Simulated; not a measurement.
# Moving the knobs of a GW run on WS2 (P3m1)

Aim: change settings of a G0W0 run on WS2 (P3m1) and see what moves.

Main program and level: unnamed code; G0W0 on LDA, plane waves, PAW; PAW set soft_1.

### Step 1. Set-up

Symmetry: P3m1, No. 156, trigonal system. The conventional cell has a = 3.183 Å, b = 3.183 Å, c = 28.532 Å, α = 90.00°, β = 90.00°, γ = 120.00°. Nearest to W lie 6 S at 2.41 Å. W has 6 S at 2.41 Å nearest. S has 3 W at 2.41 Å nearest. Nearest to S lie 3 W at 2.41 Å. Farther neighbours and most contacts between anions are not listed.

The cell and positions are those that the Materials Project relaxed with its own functionals (PBE, PBE+U or r2SCAN), kept fixed. This is not the form that WS2 usually takes at ambient conditions. Spin-orbit coupling is left out unless a step names it.

### Step 2. The base run: 6×6×1 mesh, 568 empty bands, screening to 100 eV, PAW set soft_1 files

Now the one-shot GW correction: screening in the RPA, then the self-energy of the levels asked for. This step takes PAW set soft_1 files.

The input, input.yaml:

```yaml
crystal:
  lattice:
    - [3.1829541699, 0.0, 0.0]
    - [-1.591477085, 2.7565191702, 0.0]
    - [0.0, 0.0, 28.53221786]
  atoms:
    - { symbol: W, position: [0.66666667, 0.33333333, 0.65928643] }
    - { symbol: W, position: [0.33333333, 0.66666667, 0.88553378] }
    - { symbol: W, position: [0.33333333, 0.66666667, 0.43436168] }
    - { symbol: S, position: [0.66666667, 0.33333333, 0.94018573] }
    - { symbol: S, position: [0.66666667, 0.33333333, 0.48903042] }
    - { symbol: S, position: [0.33333333, 0.66666667, 0.71395221] }
    - { symbol: S, position: [0.66666667, 0.33333333, 0.83084828] }
    - { symbol: S, position: [0.66666667, 0.33333333, 0.37971025] }
    - { symbol: S, position: [0.33333333, 0.66666667, 0.60462521] }
kpoints:
  mp_grid: { grid: [6, 6, 1] }
hamiltonian:
  xc: lda
  pseudopotentials: { kind: paw, paw: { folder: soft_1 }, xc_functional: pbe }
scf:
  occupations: { method: fixed }
gw:
  n_empty_bands: 568
  ecut_chi: 100
  qp_bands: [v3, c3]
  qp_kpoints: band_edges
  screening: { model: contour_deformation }
```

Run with:

```console
> dft run input.yaml --threads 2 --pin off --max-ram 92160MiB --backend cuda --events-out ev --progress --plain --runs-dir out --devices 1 --max-vram 13GiB
```

Numbers of over 12 decimals in the logs are rounded to 6 here.

The program printed:

```text
GPUs: using 1 of 1 available (devices: 1).
Engine: dft, x86_64-unknown-linux-gnu
Pseudopotentials: kind: paw
Pseudopotential: W, paw, valence charge 14, recommended cutoff 420 eV (normal), soft_1/W.paw
Pseudopotential: S, paw, valence charge 6, recommended cutoff 420 eV (normal), soft_1/S.paw
Functional definition: SPW92
  exchange = slater_x
  correlation = pw_c
device memory: the entry about to start is reckoned to put 2.8 GiB on a device that reports 46.6 GiB free (of which the cap on the GPU budget leaves the run 13.0 GiB)
GPU FFT provider: cuFFT
GPU libraries: cuBLAS 13.8.2, cuFFT 12.4.0, cuSOLVER 12.3.4
Crystal: 9 atoms, lattice volume = 250.338 Å³
Basis set: ecut = 420 eV, 4931 PW (Γ)
Bands: 48, of which v1, the nominal top of the filled ones, is band 39 counted from 1 (38 counted from 0)
Symmetry: 6 space group operations
Space group: P3m1 (ITA 156), of the structure as read, at distance tolerance 6.3e-5 Å
k-points: 7 of 36 (time reversal used)
Non-local potential: W, projectors of the file, l = 0: 3, l = 1: 2, l = 2: 2, l = 3: 1
Non-local potential: S, projectors of the file, l = 0: 2, l = 1: 2, l = 2: 1
PAW form: soft (Blöchl's): semilocal exchange-correlation on the pseudo side does not see the compensation charge
PAW frozen core: W, regenerated for the run's functional, and the local potential with it (the file was generated under x = pbe(κ = 0.804, μ = 0.219515), c = pbe(β = 0.066725))
PAW frozen core: S, regenerated for the run's functional, and the local potential with it (the file was generated under x = pbe(κ = 0.804, μ = 0.219515), c = pbe(β = 0.066725))
PAW one-centre angular grid: W, 590 points (default); XC on 64 Gauss nodes
PAW one-centre angular grid: S, 110 points (default); XC on 64 Gauss nodes
Initial density: superposition of atomic densities (neutral atoms: chi_scale 0, normalization atom)
Initial wavefunctions: pseudopotential atomic-orbital guess
GPU buffer pool allocated for 110592 grid points (all kernels)
GPU transforms: local potential and band sums: pruned to the plane-wave sphere, on 24×24×192
Functional: x = slater, c = lda
SCF iter   1: F=—  HF=-35618.619129 eV  |F-HF|=—  |Δ(HF+E_count)|=         —  Δρ=3.58e-2  dr2=3.67e0  ethr=3.10e-3  ⟨swp⟩=5.0  Hψ=1442  notcnv=0  defer=24
preconditioner: auto → Resta (q_TF=auto, 2.246 Å⁻¹)  ε∞=5.0  [insulator: Δε(μ)=1.199 eV  Ē_g=8.598 eV  n_scr=20 (ndim 8)  ℏωp=17.2 eV  f_vac=0.326  ε∞_Penn≈5.0  vacuum switching on, ρ_ref=5.4e-3 e/Å³]
SCF iter   2: F=—  HF=-35617.595126 eV  |F-HF|=—  |Δ(HF+E_count)|=    1.02e0  Δρ=1.61e-2  dr2=1.02e0  ethr=3.10e-3  ⟨swp⟩=2.4  Hψ=573  notcnv=0  defer=30
SCF iter   3: F=—  HF=-35617.362143 eV  |F-HF|=—  |Δ(HF+E_count)|=   2.33e-1  Δρ=7.95e-3  dr2=2.40e-1  ethr=1.31e-3  ⟨swp⟩=2.7  Hψ=495  notcnv=0  defer=40
[...]
E_band       = -1052.834898
  E_kinetic    = 1904.059698
  E_local      = -41430.575432  (includes V_loc(G=0)·N_el)
  E_nonlocal   = 155.333128
  E_hartree    = 20037.165180
  E_xc         = -1327.305960
  E_vxc        = -1192.964020  (∫ρ·V_xc dr)
  E_paw        = -28434.483790  (= ΣΔE_a)
  E_vpaw       = -562.995833  (= ΣTr[D̂ρ^β])
  E_aug_tail   = 0.000459  (compensation charges beyond the density's cutoff)
  E_ewald      = 13476.725544
  E_core_change = 1.768934  (= ΣΔE_core)
  E_smearing   = -0.000000  (= −TS)
  E_closure    = 0.000000  (closes the sum)
  Σ components = -35617.312238   (vs F -35617.312238, Δ=0.00e0)
--- Band table (eV; the first three rows and the last of 7) ---
  k-point 0: bands = [... 35 lower, 3.2559, 4.4240, 4.8408, 5.1529, 7.5745, 7.5745, 7.5793, 7.5793, ... 5 higher]
  k-point 1: bands = [... 35 lower, 3.6388, 4.2475, 4.4140, 4.5066, 6.9254, 7.1015, 7.3159, 7.3922, ... 5 higher]
  k-point 2: bands = [... 35 lower, 3.1098, 3.4380, 3.5179, 3.5728, 7.0662, 7.2106, 7.2465, 7.2790, ... 5 higher]
  k-point 6: bands = [... 35 lower, 2.4348, 4.6272, 4.6756, 4.7209, 6.4557, 6.4575, 6.4589, 7.6745, ... 5 higher]
--- G₀W₀: contour deformation, 7 samples at zero and on the imaginary axis and 1 off it, 36 q-points, 568 empty bands' worth ---
  eigenvalues of the whole cell's RPA ε∞ on this k-mesh (on a slab, of 1 + 4πα/V) = 2.1464, 9.8739, 9.8739; static W/v taken at q = 0 is 0.207301
  gw.qp_kpoints: band_edges: 5 of 7 stored k-points solved, in 1 pass; an edge of the gap read off the rows below is read off those points alone
    valence top: of the k-points left out ik 3 came nearest to being solved in a further pass, in band 39 (counted from 1, as in the quasiparticle table): it holds the edge there only if its correction is more favourable than any solved in that band by at least 1.276 eV; those differ by 0.075 eV
    conduction bottom: of the k-points left out ik 2 came nearest to being solved in a further pass, in band 40 (counted from 1, as in the quasiparticle table): it holds the edge there only if its correction is more favourable than any solved in that band by at least 0.591 eV; those differ by 0.112 eV
    ik  band        ε_KS         Σx   Σc(E_QP)       V_xc       Z   E_QP_lin       E_QP  E_QP is
     0    37      4.4240   -18.0241     0.8848   -17.1598  0.7419     4.4444     4.4444  root
     0    38      4.8408   -18.6572     0.7700   -17.9158  0.7439     4.8694     4.8694  root
     0    39      5.1529   -19.1715     0.5968   -18.6547  0.7462     5.2327     5.2328  root
     0    40      7.5745   -13.6544    -4.2413   -18.5541  0.7475     8.2431     8.2329  root
     0    41      7.5745   -13.6544    -4.2413   -18.5541  0.7475     8.2431     8.2329  root
     0    42      7.5793   -13.6334    -4.2282   -18.5353  0.7435     8.2643     8.2529  root
     1    37      4.2475   -18.7737     1.0377   -17.7716  0.7397     4.2831     4.2832  root
     1    38      4.4140   -19.0440     0.9976   -18.0764  0.7402     4.4439     4.4440  root
[...]
6    39      4.7209   -19.0621     0.5030   -18.6847  0.7472     4.8463     4.8465  root
     6    40      6.4557   -15.6695    -3.8277   -20.1646  0.7488     7.1319     7.1230  root
     6    41      6.4575   -15.6689    -3.8133   -20.1652  0.7448     7.1506     7.1405  root
     6    42      6.4589   -15.6691    -3.8132   -20.1661  0.7447     7.1528     7.1426  root
[key lines of the parts left out:]
SCF converged after 11 iterations
Free energy (F): -35617.312238 eV
Fermi energy:    5.152865 eV
```

The job ended after 31 s (1 × NVIDIA H100 80GB HBM3 (shared by 6 runs) with 2 threads of AMD EPYC 7R13 (Zen 3), shared host; peak memory 1.9 GiB).

This step gave:

```
bands summed                                 : 607
RPA ε∞ on this mesh (eigenvalues)            : 2.146, 9.874, 9.874
plane waves in the screening matrix          : 593
q-points in the mesh                         : 36
G0W0 gap on the mesh                         : 1.798 eV
k of the valence top                         : 0, 0, 0
k of the conduction bottom                   : 0.1667, 0.1667, 0
starting gap on the mesh                     : 1.303 eV
Z at the valence top                         : 0.7462
Z at the conduction bottom                   : 0.7557
least direct G0W0 gap on the computed points : 2.277 eV
```

The gap on the mesh goes from 1.30 eV to 1.80 eV, a correction of +0.49 eV. Between the two edge states, bare exchange in place of the xc potential would open the gap by 4.85 eV, and correlation takes back 4.37 eV.

### Step 3. Variant: potentials

Other atomic data (norm-conserving) test the pseudisation: the cutoff goes from 420 to 952.399 eV, with the same valence electrons.

This step: G0W0 on LDA, plane waves, norm-conserving pseudopotentials.

input.yaml, as its differences from that of step 2:

```diff
@@ -19,3 +19,3 @@
   xc: lda
-  pseudopotentials: { kind: paw, paw: { folder: soft_1 }, xc_functional: pbe }
+  pseudopotentials: { kind: nc }
 scf:
```

The program printed:

```text
GPUs: using 1 of 1 available (devices: 1).
[...]
GPU FFT provider: cuFFT
GPU libraries: cuBLAS 13.8.2, cuFFT 12.4.0, cuSOLVER 12.3.4
Crystal: 9 atoms, lattice volume = 250.338 Å³
Basis set: ecut = 952.398519 eV, 16499 PW (Γ)
Bands: 48, of which v1, the nominal top of the filled ones, is band 39 counted from 1 (38 counted from 0)
[... 1 set-up line as in the run before ...]
[...]
k-points: 7 of 36 (time reversal used)
[...]
GPU buffer pool allocated for 373248 grid points (all kernels)
[...]
SCF iter   1: F=—  HF=-8012.872648 eV  |F-HF|=—  |Δ(HF+E_count)|=         —  Δρ=3.70e-2  dr2=3.81e0  ethr=3.10e-3  ⟨swp⟩=5.3  Hψ=1497  notcnv=0  defer=34
[...]
SCF iter  11: F=-8011.585822 eV  HF=-8011.585822 eV  |F-HF|=5.72e-9  |Δ(HF+E_count)|=   1.75e-8  Δρ=1.48e-6  dr2=1.18e-8  ethr=1.28e-10  ⟨swp⟩=14.4  Hψ=1508  notcnv=0
SCF 1 converged in 11 iterations: F = -8011.585822 eV  dr2 = 1.18e-8
[...]
0    37      4.4589   -17.9997     0.8600   -17.1737  0.7418     4.4929     4.4929  root
     0    38      4.8739   -18.6371     0.7481   -17.9330  0.7438     4.9178     4.9179  root
     0    39      5.1850   -19.1520     0.5748   -18.6734  0.7461     5.2811     5.2813  root
     0    40      7.6078   -13.6437    -4.2564   -18.5749  0.7474     8.2933     8.2826  root
     0    41      7.6078   -13.6437    -4.2564   -18.5749  0.7474     8.2933     8.2826  root
     0    42      7.6125   -13.6229    -4.2434   -18.5561  0.7435     8.3143     8.3022  root
     1    37      4.2820   -18.7490     1.0130   -17.7859  0.7396     4.3318     4.3319  root
     1    38      4.4473   -19.0234     0.9752   -18.0932  0.7401     4.4922     4.4923  root
[...]
6    39      4.7580   -19.0215     0.4764   -18.6857  0.7471     4.8982     4.8985  root
     6    40      6.4910   -15.6003    -3.8632   -20.1460  0.7486     7.1828     7.1734  root
     6    41      6.4927   -15.5997    -3.8488   -20.1466  0.7446     7.2014     7.1908  root
     6    42      6.4941   -15.5999    -3.8488   -20.1475  0.7445     7.2036     7.1929  root
[key lines of the parts left out:]
SCF converged after 11 iterations
Free energy (F): -8011.585822 eV
Fermi energy:    5.185001 eV
```

Elapsed: 2 min, on 1 × NVIDIA H100 80GB HBM3 (shared by 6 runs) with 2 threads; peak memory 2.9 GiB.

The G0W0 gap on the mesh is 1.797 eV.

Against the base:

| setting | base | variant |
| --- | --- | --- |
| files | PAW set soft_1 | norm-conserving |

| quantity | variant | base |
| --- | --- | --- |
| starting gap on the mesh | 1.306 | 1.303 |
| G0W0 gap on the mesh | 1.797 | 1.798 |
| least direct G0W0 gap on the computed points | 2.275 | 2.277 |
| Z at the valence top | 0.746 | 0.746 |
| Z at the conduction bottom | 0.756 | 0.756 |

### Step 4. Variant: potentials

This step: G0W0 on LDA, plane waves, PAW.

input.yaml, as its differences from that of step 3:

```diff
@@ -19,3 +19,3 @@
   xc: lda
-  pseudopotentials: { kind: nc }
+  pseudopotentials: { kind: paw, source: dft }
 scf:
```

The program printed:

```text
GPUs: using 1 of 1 available (devices: 1).
[...]
GPU FFT provider: cuFFT
GPU libraries: cuBLAS 13.8.2, cuFFT 12.4.0, cuSOLVER 12.3.4
Crystal: 9 atoms, lattice volume = 250.338 Å³
Basis set: ecut = 760 eV, 11883 PW (Γ)
Bands: 72, of which v1, the nominal top of the filled ones, is band 60 counted from 1 (59 counted from 0)
[... 1 set-up line as in the run before ...]
[...]
k-points: 7 of 36 (time reversal used)
[...]
GPU buffer pool allocated for 294912 grid points (all kernels)
[...]
iter 1 solved again at ethr=3.07e-3 eV; its pass at ethr=3.10e-3 eV (dr2=3.68e0 eV) is discarded
[...]
SCF iter  12: F=-58099.907114 eV  HF=-58099.907114 eV  |F-HF|=4.89e-9  |Δ(HF+E_count)|=   2.52e-8  Δρ=1.88e-6  dr2=1.07e-8  ethr=8.33e-11  ⟨swp⟩=3.9  Hψ=1153  notcnv=0
SCF 1 converged in 12 iterations: F = -58099.907114 eV  dr2 = 1.07e-8
[...]
G₀W₀ screening: q 1/7
[...]
0    58      5.4455   -18.0381     0.8963   -17.1663  0.7421     5.4700     5.4700  root
     0    59      5.8625   -18.6727     0.7824   -17.9248  0.7441     5.8969     5.8969  root
     0    60      6.1745   -19.1853     0.6098   -18.6624  0.7464     6.2613     6.2614  root
     0    61      8.5972   -13.6849    -4.2308   -18.5842  0.7478     9.2760     9.2656  root
     0    62      8.5972   -13.6849    -4.2308   -18.5842  0.7478     9.2760     9.2656  root
     0    63      8.6019   -13.6640    -4.2176   -18.5654  0.7439     9.2974     9.2857  root
     1    58      5.2692   -18.7892     1.0500   -17.7793  0.7398     5.3092     5.3092  root
     1    59      5.4359   -19.0615     1.0102   -18.0864  0.7404     5.4710     5.4710  root
[...]
6    60      5.7437   -19.0932     0.5168   -18.7091  0.7472     5.8762     5.8765  root
     6    61      7.4772   -15.6941    -3.8201   -20.1856  0.7488     8.1575     8.1485  root
     6    62      7.4789   -15.6934    -3.8057   -20.1862  0.7449     8.1762     8.1660  root
     6    63      7.4804   -15.6936    -3.8057   -20.1871  0.7448     8.1783     8.1680  root
[key lines of the parts left out:]
SCF converged after 12 iterations
Free energy (F): -58099.907114 eV
Fermi energy:    6.174515 eV
```

Wall time 70 s (1 × NVIDIA H100 80GB HBM3 (shared by 6 runs) with 2 threads); peak memory 2.6 GiB; 1.8 min of CPU time.

The G0W0 gap on the mesh is 1.797 eV.

Against the base:

| setting | base | variant |
| --- | --- | --- |
| files | PAW set soft_1 | hard PAW |

| quantity | variant | base |
| --- | --- | --- |
| starting gap on the mesh | 1.303 | 1.303 |
| G0W0 gap on the mesh | 1.797 | 1.798 |
| least direct G0W0 gap on the computed points | 2.272 | 2.277 |
| Z at the valence top | 0.746 | 0.746 |
| Z at the conduction bottom | 0.756 | 0.756 |

### Step 5. Variant: frequency model

A plasmon pole stands in for the full frequency dependence of the screening; this run shows what that costs in accuracy.

This step: G0W0 on LDA, plane waves, PAW; PAW set soft_1.

input.yaml, as its differences from that of step 4:

```diff
@@ -19,3 +19,3 @@
   xc: lda
-  pseudopotentials: { kind: paw, source: dft }
+  pseudopotentials: { kind: paw, paw: { folder: soft_1 }, xc_functional: pbe }
 scf:
@@ -27,2 +27,2 @@
   qp_kpoints: band_edges
-  screening: { model: contour_deformation }
+  screening: { model: godby_needs }
```

The program printed:

```text
GPUs: using 1 of 1 available (devices: 1).
[...]
GPU FFT provider: cuFFT
GPU libraries: cuBLAS 13.8.2, cuFFT 12.4.0, cuSOLVER 12.3.4
Crystal: 9 atoms, lattice volume = 250.338 Å³
Basis set: ecut = 420 eV, 4931 PW (Γ)
Bands: 48, of which v1, the nominal top of the filled ones, is band 39 counted from 1 (38 counted from 0)
[... 1 set-up line as in the run before ...]
[...]
k-points: 7 of 36 (time reversal used)
[...]
GPU buffer pool allocated for 110592 grid points (all kernels)
[...]
SCF iter   1: F=—  HF=-35618.619129 eV  |F-HF|=—  |Δ(HF+E_count)|=         —  Δρ=3.58e-2  dr2=3.67e0  ethr=3.10e-3  ⟨swp⟩=5.0  Hψ=1442  notcnv=0  defer=24
[...]
SCF iter  11: F=-35617.312238 eV  HF=-35617.312238 eV  |F-HF|=2.25e-8  |Δ(HF+E_count)|=   6.33e-9  Δρ=1.82e-6  dr2=3.53e-8  ethr=1.28e-10  ⟨swp⟩=13.1  Hψ=1149  notcnv=0
SCF 1 converged in 11 iterations: F = -35617.312238 eV  dr2 = 3.53e-8
[...]
0    37      4.4240   -18.0241     0.9056   -17.1598  0.7769     4.4652     4.4653  root
     0    38      4.8408   -18.6572     0.8085   -17.9158  0.7769     4.9079     4.9079  root
     0    39      5.1529   -19.1715     0.6410   -18.6547  0.7741     5.2770     5.2771  root
     0    40      7.5745   -13.6544    -4.1636   -18.5541  0.7750     8.3143     8.3107  root
     0    41      7.5745   -13.6544    -4.1636   -18.5541  0.7750     8.3143     8.3107  root
     0    42      7.5793   -13.6334    -4.1417   -18.5353  0.7770     8.3430     8.3395  root
     1    37      4.2475   -18.7737     1.0650   -17.7716  0.7736     4.3104     4.3104  root
     1    38      4.4140   -19.0440     1.0341   -18.0764  0.7742     4.4805     4.4805  root
[...]
6    39      4.7209   -19.0621     0.5450   -18.6847  0.7738     4.8883     4.8885  root
     6    40      6.4557   -15.6695    -3.7337   -20.1646  0.7745     7.2205     7.2171  root
     6    41      6.4575   -15.6689    -3.7082   -20.1652  0.7790     7.2487     7.2457  root
     6    42      6.4589   -15.6691    -3.7080   -20.1661  0.7789     7.2510     7.2479  root
[key lines of the parts left out:]
SCF converged after 11 iterations
Free energy (F): -35617.312238 eV
Fermi energy:    5.152865 eV
```

The job ended after 35 s (1 × NVIDIA H100 80GB HBM3 (shared by 6 runs) with 2 threads; peak memory 3.1 GiB; 53 s of CPU time).

The G0W0 gap on the mesh is 1.813 eV.

Against the base:

| setting | base | variant |
| --- | --- | --- |
| frequency model | contour deformation | plasmon pole |

| quantity | variant | base |
| --- | --- | --- |
| starting gap on the mesh | 1.303 | 1.303 |
| G0W0 gap on the mesh | 1.813 | 1.798 |
| least direct G0W0 gap on the computed points | 2.329 | 2.277 |
| Z at the valence top | 0.774 | 0.746 |
| Z at the conduction bottom | 0.783 | 0.756 |

### Step 6. Results

```json
{"base": "1.80 eV, 31 s", "potentials": "1.80 eV, 70 s", "frequency model": "1.81 eV, 35 s"}
```

What this shows: Potentials: the gap moves by −0.001 eV and the time by a factor of 3.8 (the plane-wave cutoff goes from 420 to 952.399 eV). Potentials: the gap moves by +0.00 eV and the time by a factor of 2.2 (the plane-wave cutoff goes from 420 to 760 eV). Frequency model: the gap moves by +0.02 eV. All runs here use a coarse mesh and modest cutoffs; they test settings and are not final values. The many-body steps are scalar-relativistic: spin-orbit coupling is not in them.

[Paths, hosts, dates, memory and timing lines, banners, echoed tables and standing remarks are left out of the program output.]

[Logs are printed without paths, hosts, clocks, repeated set-up lines and the standing remarks that a program may print on its own settings, such as how far it seeks lower states.]

[Runs of the session that timed out or met a known fault of the program may be left out.]

[Cells called generated may have been cut or substituted from an entry of the Crystallography Open Database or the Materials Project.]

[Hosts, paths, dates, database ids (printed as entryN), source tags and the programs' standing remarks are cut or masked in the printed files.]
